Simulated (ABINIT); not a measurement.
# Quasiparticle gap of CaS (Oldhamite) in ABINIT, part 2 of 3

Wanted: ground state, empty states, screening and self-energy for CaS (Oldhamite).

ABINIT 10.8.3; PBE and many-body steps on it, plane waves. Known limits of the many-body steps: not at the basis limit; coarse k mesh.

So far. Step 2 (Ground state): The gap is indirect, with the least direct gap 0.81 eV higher.

The database entry behind the starting cell differs from later determinations by our own check (0.1 to 0.3 % short, probably kX units), so it need not match the best structure at ambient conditions.

## (3) Bands along the symmetry lines

Level of this step: DFT, PBE, plane waves, norm-conserving pseudopotentials (ABINIT).

Levels along a band path, at the cheap level, show where the edges lie and whether the meshes to come will hold them.

The input, run.abi:

```
acell 3*1.0 Angstrom
rprim 
  -0.000000000000 2.843000000000 2.843000000000
  2.843000000000 -0.000000000000 2.843000000000
  2.843000000000 2.843000000000 -0.000000000000
ntypat 2
znucl 20 16
natom 2
typat 1 2
xred 
  0.000000000000 0.000000000000 0.000000000000
  0.500000000000 0.500000000000 0.500000000000
pp_dirpath "pseudos"
pseudos "Ca.upf, S.upf"
ecut 28
iscf -2
irdden 1
kptopt 0
nkpt 50
kpt 
  0.00000000 0.00000000 0.00000000
  0.06250000 0.00000000 0.06250000
  0.12500000 0.00000000 0.12500000
  0.18750000 0.00000000 0.18750000
  0.25000000 0.00000000 0.25000000
  0.31250000 0.00000000 0.31250000
  0.37500000 0.00000000 0.37500000
  0.43750000 0.00000000 0.43750000
  0.50000000 0.00000000 0.50000000
  0.51562500 0.03125000 0.51562500
  0.53125000 0.06250000 0.53125000
  0.54687500 0.09375000 0.54687500
  0.56250000 0.12500000 0.56250000
  0.57812500 0.15625000 0.57812500
  0.59375000 0.18750000 0.59375000
  0.60937500 0.21875000 0.60937500
  0.62500000 0.25000000 0.62500000
  0.37500000 0.37500000 0.75000000
  0.32812500 0.32812500 0.65625000
  0.28125000 0.28125000 0.56250000
  0.23437500 0.23437500 0.46875000
  0.18750000 0.18750000 0.37500000
  0.14062500 0.14062500 0.28125000
  0.09375000 0.09375000 0.18750000
  0.04687500 0.04687500 0.09375000
  0.00000000 0.00000000 0.00000000
  0.06250000 0.06250000 0.06250000
  0.12500000 0.12500000 0.12500000
  0.18750000 0.18750000 0.18750000
  0.25000000 0.25000000 0.25000000
  0.31250000 0.31250000 0.31250000
  0.37500000 0.37500000 0.37500000
  0.43750000 0.43750000 0.43750000
  0.50000000 0.50000000 0.50000000
  0.50000000 0.46875000 0.53125000
  0.50000000 0.43750000 0.56250000
  0.50000000 0.40625000 0.59375000
  0.50000000 0.37500000 0.62500000
  0.50000000 0.34375000 0.65625000
  0.50000000 0.31250000 0.68750000
  0.50000000 0.28125000 0.71875000
  0.50000000 0.25000000 0.75000000
  0.50000000 0.21875000 0.71875000
  0.50000000 0.18750000 0.68750000
  0.50000000 0.15625000 0.65625000
  0.50000000 0.12500000 0.62500000
  0.50000000 0.09375000 0.59375000
  0.50000000 0.06250000 0.56250000
  0.50000000 0.03125000 0.53125000
  0.50000000 0.00000000 0.50000000
istwfk *1
nband 15
nbdbuf 2
tolwfr 1e-08
nstep 40
prtwf 0
prtvol 0
indata_prefix "in"
outdata_prefix "out"
tmpdata_prefix "tmp"
```

The run is started by

```bash
> OMP_NUM_THREADS=1 mpirun -n 4 abinit run.abi > log
```

Numbers of over 12 decimals in the logs are rounded to 6 here.

The program printed:

```text
.Version 10.8.3 of ABINIT. v10.8.2 released Aug 2026.

 Symmetries : space group Fm -3 m (#225); Bravais cF (face-center cubic)
[... echo of the input left out ...]
== DATASET  1 ==================================================================
-   mpi_nproc: 4, omp_nthreads: 1 (-1 if OMP is not activated)

--- !DatasetInfo
iteration_state: {dtset: 1, }
dimensions: {natom: 2, nkpt: 50, mband: 15, nsppol: 1, nspinor: 1, nspden: 1, mpw: 2214, }
cutoff_energies: {ecut:  28.0, pawecutdg:  -1.0, }
electrons: {nelect:   1.60000000E+01, charge:   0.00000000E+00, occopt:   1.00000000E+00, tsmear:   1.00000000E-02, }

 Real(R)+Recip(G) space primitive vectors, cartesian coordinates (Bohr,Bohr^-1):
 R(1)=  0.0000000  5.3724914  5.3724914  G(1)= -0.0930667  0.0930667  0.0930667
 R(2)=  5.3724914  0.0000000  5.3724914  G(2)=  0.0930667 -0.0930667  0.0930667
 R(3)=  5.3724914  5.3724914  0.0000000  G(3)=  0.0930667  0.0930667 -0.0930667
 Unit cell volume ucvol=  3.1013957E+02 bohr^3
 Angles (23,13,12)=  6.00000000E+01  6.00000000E+01  6.00000000E+01 degrees

 getcut: wavevector=  0.0000  0.0000  0.0000  ngfft=  40  40  40
         ecut(hartree)=     28.000   => boxcut(ratio)=   2.21017

 getcut : COMMENT -
  Note that boxcut > 2.2 ; recall that boxcut=Gcut(box)/Gcut(sphere) = 2
  is sufficient for exact treatment of convolution.
  Such a large boxcut is a waste : you could raise ecut
  e.g. ecut=   34.193873 Hartrees makes boxcut=2

--- Pseudopotential description ------------------------------------------------
- Ca Generated using ONCVPSP code by D. R. Hamann
- 20.00000  10.00000  171031                  znucl, zion, pspdat
12 -101130 2 -1 1766                          pspcod,pspxc,lmax,lloc,mmax
     nproj     2     2     2
  pspatm : epsatm=   12.33471919
         --- l  ekb(1:nproj) -->
             0   10.063789    0.972391
             1    3.049878    0.471799
             2   -3.406671   -1.078890
 pspatm: atomic psp has been read  and splines computed

- S Generated using ONCVPSP code by D. R. Hamann
- 16.00000   6.00000  171031                  znucl, zion, pspdat
12 -101130 2 -1 1146                          pspcod,pspxc,lmax,lloc,mmax
     nproj     2     2     2
  pspatm : epsatm=    9.01821529
         --- l  ekb(1:nproj) -->
[...]
pspatm: atomic psp has been read  and splines computed

--------------------------------------------------------------------------------

================================================================================
 prteigrs : about to open file out_EIG
 Non-SCF case, kpt    1 (  0.00000  0.00000  0.00000), residuals and eigenvalues=
  9.86E-09  3.25E-09  4.16E-09  6.73E-09  6.15E-09  2.03E-09  4.04E-09  6.04E-09
  5.96E-09  4.17E-09  2.36E-09  3.51E-09  7.57E-09  7.23E-09  3.77E-07
 -1.2862E+00 -5.8697E-01 -5.8697E-01 -5.8697E-01 -2.6163E-01  1.5493E-01
[...]
4.13E-09  8.59E-09  3.37E-09  7.46E-09  5.05E-09  3.39E-09  2.57E-09  8.83E-09
  4.87E-09  6.70E-09  5.65E-09  5.42E-09  8.53E-09  6.03E-09  8.40E-05
[...]
Non-SCF case, kpt   49 (  0.50000  0.03125  0.53125), residuals and eigenvalues=
[...]
Non-SCF case, kpt   50 (  0.50000  0.00000  0.50000), residuals and eigenvalues=
[...]
-1.2856E+00 -5.9153E-01 -5.8878E-01 -5.8878E-01 -2.3857E-01  7.0975E-02
  1.2520E-01  1.2520E-01  2.4141E-01  3.6073E-01  3.7711E-01  4.0432E-01
[...]
--- !ResultsGS
iteration_state: {dtset: 1, }
comment   : Summary of ground state results
lattice_vectors:
- [ -0.0000000,   5.3724914,   5.3724914, ]
- [  5.3724914,  -0.0000000,   5.3724914, ]
- [  5.3724914,   5.3724914,  -0.0000000, ]
lattice_lengths: [   7.59785,    7.59785,    7.59785, ]
lattice_angles: [ 60.000,  60.000,  60.000, ] # degrees, (23, 13, 12)
lattice_volume:   3.1013957E+02
convergence: {deltae:  0.000E+00, res2:  0.000E+00, residm:  9.979E-09, diffor:  0.000E+00, }
etotal    :  -4.99080441E+01
entropy   :   0.00000000E+00
fermie    :   1.54929128E-01
cartesian_stress_tensor: null
pressure_GPa: null
xred      :
- [  0.0000E+00,   0.0000E+00,   0.0000E+00, Ca]
- [  5.0000E-01,   5.0000E-01,   5.0000E-01,  S]
cartesian_forces: null
force_length_stats: {min: null, max: null, mean: null, }

 Integrated electronic density in atomic spheres:
 ------------------------------------------------
 Atom  Sphere_radius  Integrated_density
[...]
================================================================================

 ----iterations are completed or convergence reached----

 Mean square residual over all n,k,spin=   58.380E-10; max=  99.785E-10
 reduced coordinates (array xred) for    2 atoms
       0.000000000000      0.000000000000      0.000000000000
       0.500000000000      0.500000000000      0.500000000000

 cartesian coordinates (angstrom) at end:
    1      0.000000     0.000000     0.000000
    2      2.843000     2.843000     2.843000
 length scales=  1.889726125908  1.889726125908  1.889726125908 bohr
              =  1.000000000000  1.000000000000  1.000000000000 angstroms
 prteigrs : about to open file out_EIG
 Eigenvalues (hartree) for nkpt=  50  k points:
 kpt#   1, nband= 15, wtk=  1.00000, kpt=  0.0000  0.0000  0.0000 (reduced coord)
[...]
kpt#   2, nband= 15, wtk=  1.00000, kpt=  0.0625  0.0000  0.0625 (reduced coord)
[...]
kpt#   3, nband= 15, wtk=  1.00000, kpt=  0.1250  0.0000  0.1250 (reduced coord)
[...]
kpt#  49, nband= 15, wtk=  1.00000, kpt=  0.5000  0.0313  0.5313 (reduced coord)
  -1.28565   -0.59151   -0.58881   -0.58880   -0.23841    0.07125    0.12400    0.12405
   0.24354    0.36189    0.37908    0.40362    0.40407    0.40459    0.53544
 kpt#  50, nband= 15, wtk=  1.00000, kpt=  0.5000  0.0000  0.5000 (reduced coord)
  -1.28564   -0.59153   -0.58878   -0.58878   -0.23857    0.07097    0.12520    0.12520
   0.24141    0.36073    0.37711    0.40432    0.40458    0.40458    0.53677

== END DATASET(S) ==============================================================
================================================================================

 -outvars: echo values of variables after computation  --------
            nband          15
             nkpt          50
          spgroup         225
 [... the other variables as echoed above ...]

 Calculation completed.
```

Wall time 13 s (4 MPI ranks of Arm Neoverse V1, shared host); peak memory 0.26 GiB.

This step gave:

```
gap                        : 2.353 eV
k of the valence top       : 0, 0, 0
k of the conduction bottom : 0.5, 0, 0.5
least direct gap           : 3.162 eV
```

The gap is 2.353 eV, as in the run before at this level.

The electronic bands at the labelled points (eV, zero at the top of the highest filled band; v1 is the highest filled band, c1 the lowest empty one):

```csv
point,v4,v3,v2,v1,c1,c2,c3,c4
Γ,-11.34,0.00,0.00,0.00,4.16,4.16,4.16,4.18
halfway,-10.92,-1.97,-0.53,-0.53,3.10,5.15,5.21,5.90
X,-10.71,-2.28,-0.81,-0.81,2.35,5.60,6.05,6.79
halfway,-10.68,-2.22,-1.19,-0.88,2.76,5.87,6.41,6.67
U,-10.61,-2.04,-1.87,-1.02,3.68,6.31,6.43,6.44
jump to K,-10.61,-2.04,-1.87,-1.02,3.68,6.31,6.43,6.44
halfway,-10.83,-2.10,-0.90,-0.89,4.63,4.96,5.25,5.84
Γ,-11.34,0.00,0.00,0.00,4.16,4.16,4.16,4.18
halfway,-10.95,-1.83,-0.67,-0.67,4.29,4.97,4.97,6.18
L,-10.52,-3.10,-1.16,-1.16,5.23,6.07,6.20,6.20
halfway,-10.56,-2.64,-1.50,-1.17,4.99,5.31,6.45,6.77
W,-10.59,-1.79,-1.79,-1.55,4.83,4.83,6.01,6.43
halfway,-10.65,-2.16,-1.21,-1.20,3.16,5.83,6.32,6.60
X,-10.71,-2.28,-0.81,-0.81,2.35,5.60,6.05,6.79
```

The electronic bands as a text plot (rows in eV, shown from -8.0 to 4.8 only):

```
    4.5 |++++              +    ++++++++++++++++           +
    4.0 |++++                      +++++++++                +
    3.4 |    +           ++
    2.9 |     ++++     ++                                    ++
    2.4 |         +++++                                        ++
    1.8 |
    1.3 |
    0.8 |
    0.2 |*                            **
   -0.3 | ******                 *****  ****
   -0.8 |  **   ***********   *******    ** ****              ***
   -1.4 |    *         **  ***** **        *    **************
   -1.9 |     **         ***    *           *           *****
   -2.4 |       *********  *****             **       ***    ****
   -3.0 |                                      *******
   -3.5 |
   -4.0 |
   -4.5 |
   -5.1 |
   -5.6 |
   -6.1 |
   -6.7 |
   -7.2 |
   -7.7 |
         Γ           X  U|K            Γ         L        W     X
```

## (4) Empty states on the mesh, 4×4×4 mesh, 120 bands

The sums over transitions need many empty states on a uniform mesh; this step solves for them.

The input, run.abi:

```
acell 3*1.0 Angstrom
rprim 
  -0.000000000000 2.843000000000 2.843000000000
  2.843000000000 -0.000000000000 2.843000000000
  2.843000000000 2.843000000000 -0.000000000000
ntypat 2
znucl 20 16
natom 2
typat 1 2
xred 
  0.000000000000 0.000000000000 0.000000000000
  0.500000000000 0.500000000000 0.500000000000
pp_dirpath "pseudos"
pseudos "Ca.upf, S.upf"
ecut 28
ngkpt 4 4 4
nshiftk 1
shiftk 0 0 0
kptopt 1
chksymbreak 0
irdden 1
istwfk *1
nband 120
prtvol 0
optdriver 6
gwr_task "HDIAGO"
paral_kgb 0
occopt 1
indata_prefix "in"
outdata_prefix "out"
tmpdata_prefix "tmp"
```

The program printed:

```text
[banner, memory and clock lines left out]
.Version 10.8.3 of ABINIT. v10.8.2 released Aug 2026.

 Symmetries : space group Fm -3 m (#225); Bravais cF (face-center cubic)
[... echo of the input left out ...]
== DATASET  1 ==================================================================
-   mpi_nproc: 4, omp_nthreads: 1 (-1 if OMP is not activated)

--- !DatasetInfo
iteration_state: {dtset: 1, }
dimensions: {natom: 2, nkpt: 8, mband: 120, nsppol: 1, nspinor: 1, nspden: 1, mpw: 2209, }
cutoff_energies: {ecut:  28.0, pawecutdg:  -1.0, }
electrons: {nelect:   1.60000000E+01, charge:   0.00000000E+00, occopt:   1.00000000E+00, tsmear:   1.00000000E-02, }

.Using double precision arithmetic; gwpc =  8

- Reading GS density from: in_DEN

--- Pseudopotential description ------------------------------------------------
- Ca Generated using ONCVPSP code by D. R. Hamann
- 20.00000  10.00000  171031                  znucl, zion, pspdat
12 -101130 2 -1 1766                          pspcod,pspxc,lmax,lloc,mmax
     nproj     2     2     2
  pspatm : epsatm=   12.33471919
         --- l  ekb(1:nproj) -->
             0   10.063789    0.972391
             1    3.049878    0.471799
             2   -3.406671   -1.078890
 pspatm: atomic psp has been read  and splines computed

- S Generated using ONCVPSP code by D. R. Hamann
- 16.00000   6.00000  171031                  znucl, zion, pspdat
12 -101130 2 -1 1146                          pspcod,pspxc,lmax,lloc,mmax
     nproj     2     2     2
  pspatm : epsatm=    9.01821529
         --- l  ekb(1:nproj) -->
             0    6.763951    0.574108
             1    3.227080    0.887329
             2   -3.547662   -0.986524
 pspatm: atomic psp has been read  and splines computed

   3.41646952E+02                                ecore*ucvol(ha*bohr**3)

 Total charge density [el/Bohr^3]
)     Maximum=    7.5583E-01  at reduced coord.    0.0750    0.9000    0.9750
)     Minimum=    1.0309E-03  at reduced coord.    0.5000    0.5000    0.5000
   Integrated=    1.6000E+01

 === KS gaps after direct diagonalization ===
 Indirect band gap semiconductor
 Fundamental gap:     2.353 (eV)
   VBM:     4.216 (eV) at k: [ 0.0000E+00,  0.0000E+00,  0.0000E+00]
   CBM:     6.569 (eV) at k: [ 5.0000E-01,  5.0000E-01,  0.0000E+00]
 Direct gap:         3.162 (eV) at k: [ 5.0000E-01,  5.0000E-01,  0.0000E+00]

== END DATASET(S) ==============================================================

 -outvars: echo values of variables after computation  --------
           etotal      0.0000000000E+00
            nband         120
             nkpt           8
          spgroup         225
 [... the other variables as echoed above ...]

 Calculation completed.
```

Wall time 22 s (4 MPI ranks); peak memory 1.3 GiB; 88 s of CPU time.

This step gave:

| Quantity | Value |
| --- | --- |
| gap | 2.353 eV |
| k of the valence top | 0, 0, 0 |
| k of the conduction bottom | 0.5, 0.5, 0 |
| least direct gap | 3.162 eV |
| k points computed | 8 |
| lowest point of the top converged band, above the valence top | 85.8463 eV |

On this mesh the gap is 2.353 eV.

## (5) Screening, 4×4×4 mesh, 112 bands, screening to 163.3 eV

The RPA dielectric matrix is built and inverted for each q.

This step: RPA screening on PBE, plane waves, norm-conserving pseudopotentials.

run.abi, as its differences from that of step 4:

```diff
@@ -20,10 +20,11 @@
 chksymbreak 0
-irdden 1
 istwfk *1
-nband 120
-prtvol 0
-optdriver 6
-gwr_task "HDIAGO"
-paral_kgb 0
 occopt 1
+irdwfk 1
+optdriver 3
+nband 112
+ecuteps 6
+inclvkb 2
+awtr 1
+symchi 1
 indata_prefix "in"
```

The program printed:

```text
.Version 10.8.3 of ABINIT. v10.8.2 released Aug 2026.

 Symmetries : space group Fm -3 m (#225); Bravais cF (face-center cubic)
[... echo of the input left out ...]
== DATASET  1 ==================================================================
-   mpi_nproc: 4, omp_nthreads: 1 (-1 if OMP is not activated)

--- !DatasetInfo
iteration_state: {dtset: 1, }
dimensions: {natom: 2, nkpt: 8, mband: 112, nsppol: 1, nspinor: 1, nspden: 1, mpw: 2209, }
cutoff_energies: {ecut:  28.0, pawecutdg:  -1.0, }
electrons: {nelect:   1.60000000E+01, charge:   0.00000000E+00, occopt:   1.00000000E+00, tsmear:   1.00000000E-02, }

 SCREENING: Calculation of the susceptibility and dielectric matrices

 Based on a program developped by R.W. Godby, V. Olevano, G. Onida, and L. Reining.
 Incorporated in ABINIT by V. Olevano, G.-M. Rignanese, and M. Torrent.
.Using double precision arithmetic ; gwpc =  8

[... cell and pseudopotentials left out ...]
--------------------------------------------------------------------------------

 ==== K-mesh for the wavefunctions ====
 Number of points in the irreducible wedge :     8
[... list of points left out ...]
 Together with 48 symmetry operations and time-reversal symmetry
 yields    64 points in the full Brillouin Zone.

 ==== Q-mesh for the screening function ====
 Number of points in the irreducible wedge :     8
[... list of points left out ...]
 Together with 48 symmetry operations and time-reversal symmetry
 yields    64 points in the full Brillouin Zone.

 setmesh: FFT mesh size selected  =    27x   27x   27
          total number of points  =        19683

 vcoul_init : cutoff-mode = AUXILIARY_FUNCTION
 q-points for optical limit:   1
     1)      0.000010    0.000020    0.000030

- screening: taking advantage of time-reversal symmetry
- Maximum band index for partially occupied states nbvw = 8
- Remaining bands to be divided among processors   nbcw = 104
- Number of bands treated by each node ~26

 Number of electrons calculated from density =   16.0000; Expected =   16.0000
 average of density, n =  0.051590
 r_s =    1.6664
 omega_plasma =   21.9097 [eV]

 calculating chi0 at frequencies [eV] :
  1    0.000000E+00    0.000000E+00
  2    0.000000E+00    2.190973E+01

--------------------------------------------------------------------------------
  q-point number  1        q = ( 0.000000, 0.000000, 0.000000) [r.l.u.]
--------------------------------------------------------------------------------
[... chi0 elements left out ...]
 For q-point:  0.000010 0.000020 0.000030
  dielectric constant =   5.0405
  dielectric constant without local fields =   5.9040

  Average fulfillment of the sum rule on Im[epsilon] for q-point    1 :     74.65  [%]
[... wings left out ...]
  q-point number  2        q = ( 0.250000, 0.000000, 0.000000) [r.l.u.]
--------------------------------------------------------------------------------
[... chi0 elements left out ...]
  Average fulfillment of the sum rule on Im[epsilon] for q-point    2 :     80.45  [%]

 [... 6 further q-points ...]
```

The job ended after 21 s (4 MPI ranks; peak memory 0.68 GiB).

This step gave:

```yaml
eps_infinity_with_local_fields_on_this_mesh_along_the_program_s_q_direction: 5.040
the_same_without_local_fields: 5.904
plasma_frequency: 21.91 eV
plane_waves_in_the_screening_matrix: 229
```

Local fields lower ε∞ by 15 %. On a Γ-centred mesh this coarse the value itself is usually too large, while a short band sum pulls it down.

(Part 2 of 3 ends here.)

[Paths, hosts, dates, memory and timing lines, banners, echoed tables and standing remarks are left out of the program output.]

[Logs are printed without paths, hosts, clocks, repeated set-up lines and the standing remarks that a program may print on its own settings, such as how far it seeks lower states.]

[Runs of the session that timed out or met a known fault of the program may be left out.]

[Hosts, paths, dates, database ids (printed as entryN), source tags and the programs' standing remarks are cut or masked in the printed files.]

[G0W0 gaps are taken among the corrected bands and points alone; a level outside them can change the order at an edge.]

[Where the unnamed code stands beside ABINIT at settings called matched, ABINIT's density can come from a denser mesh and the files from another edition; pairs whose starting gaps differed by over 0.03 eV were left out, so agreement reads better than it is.]
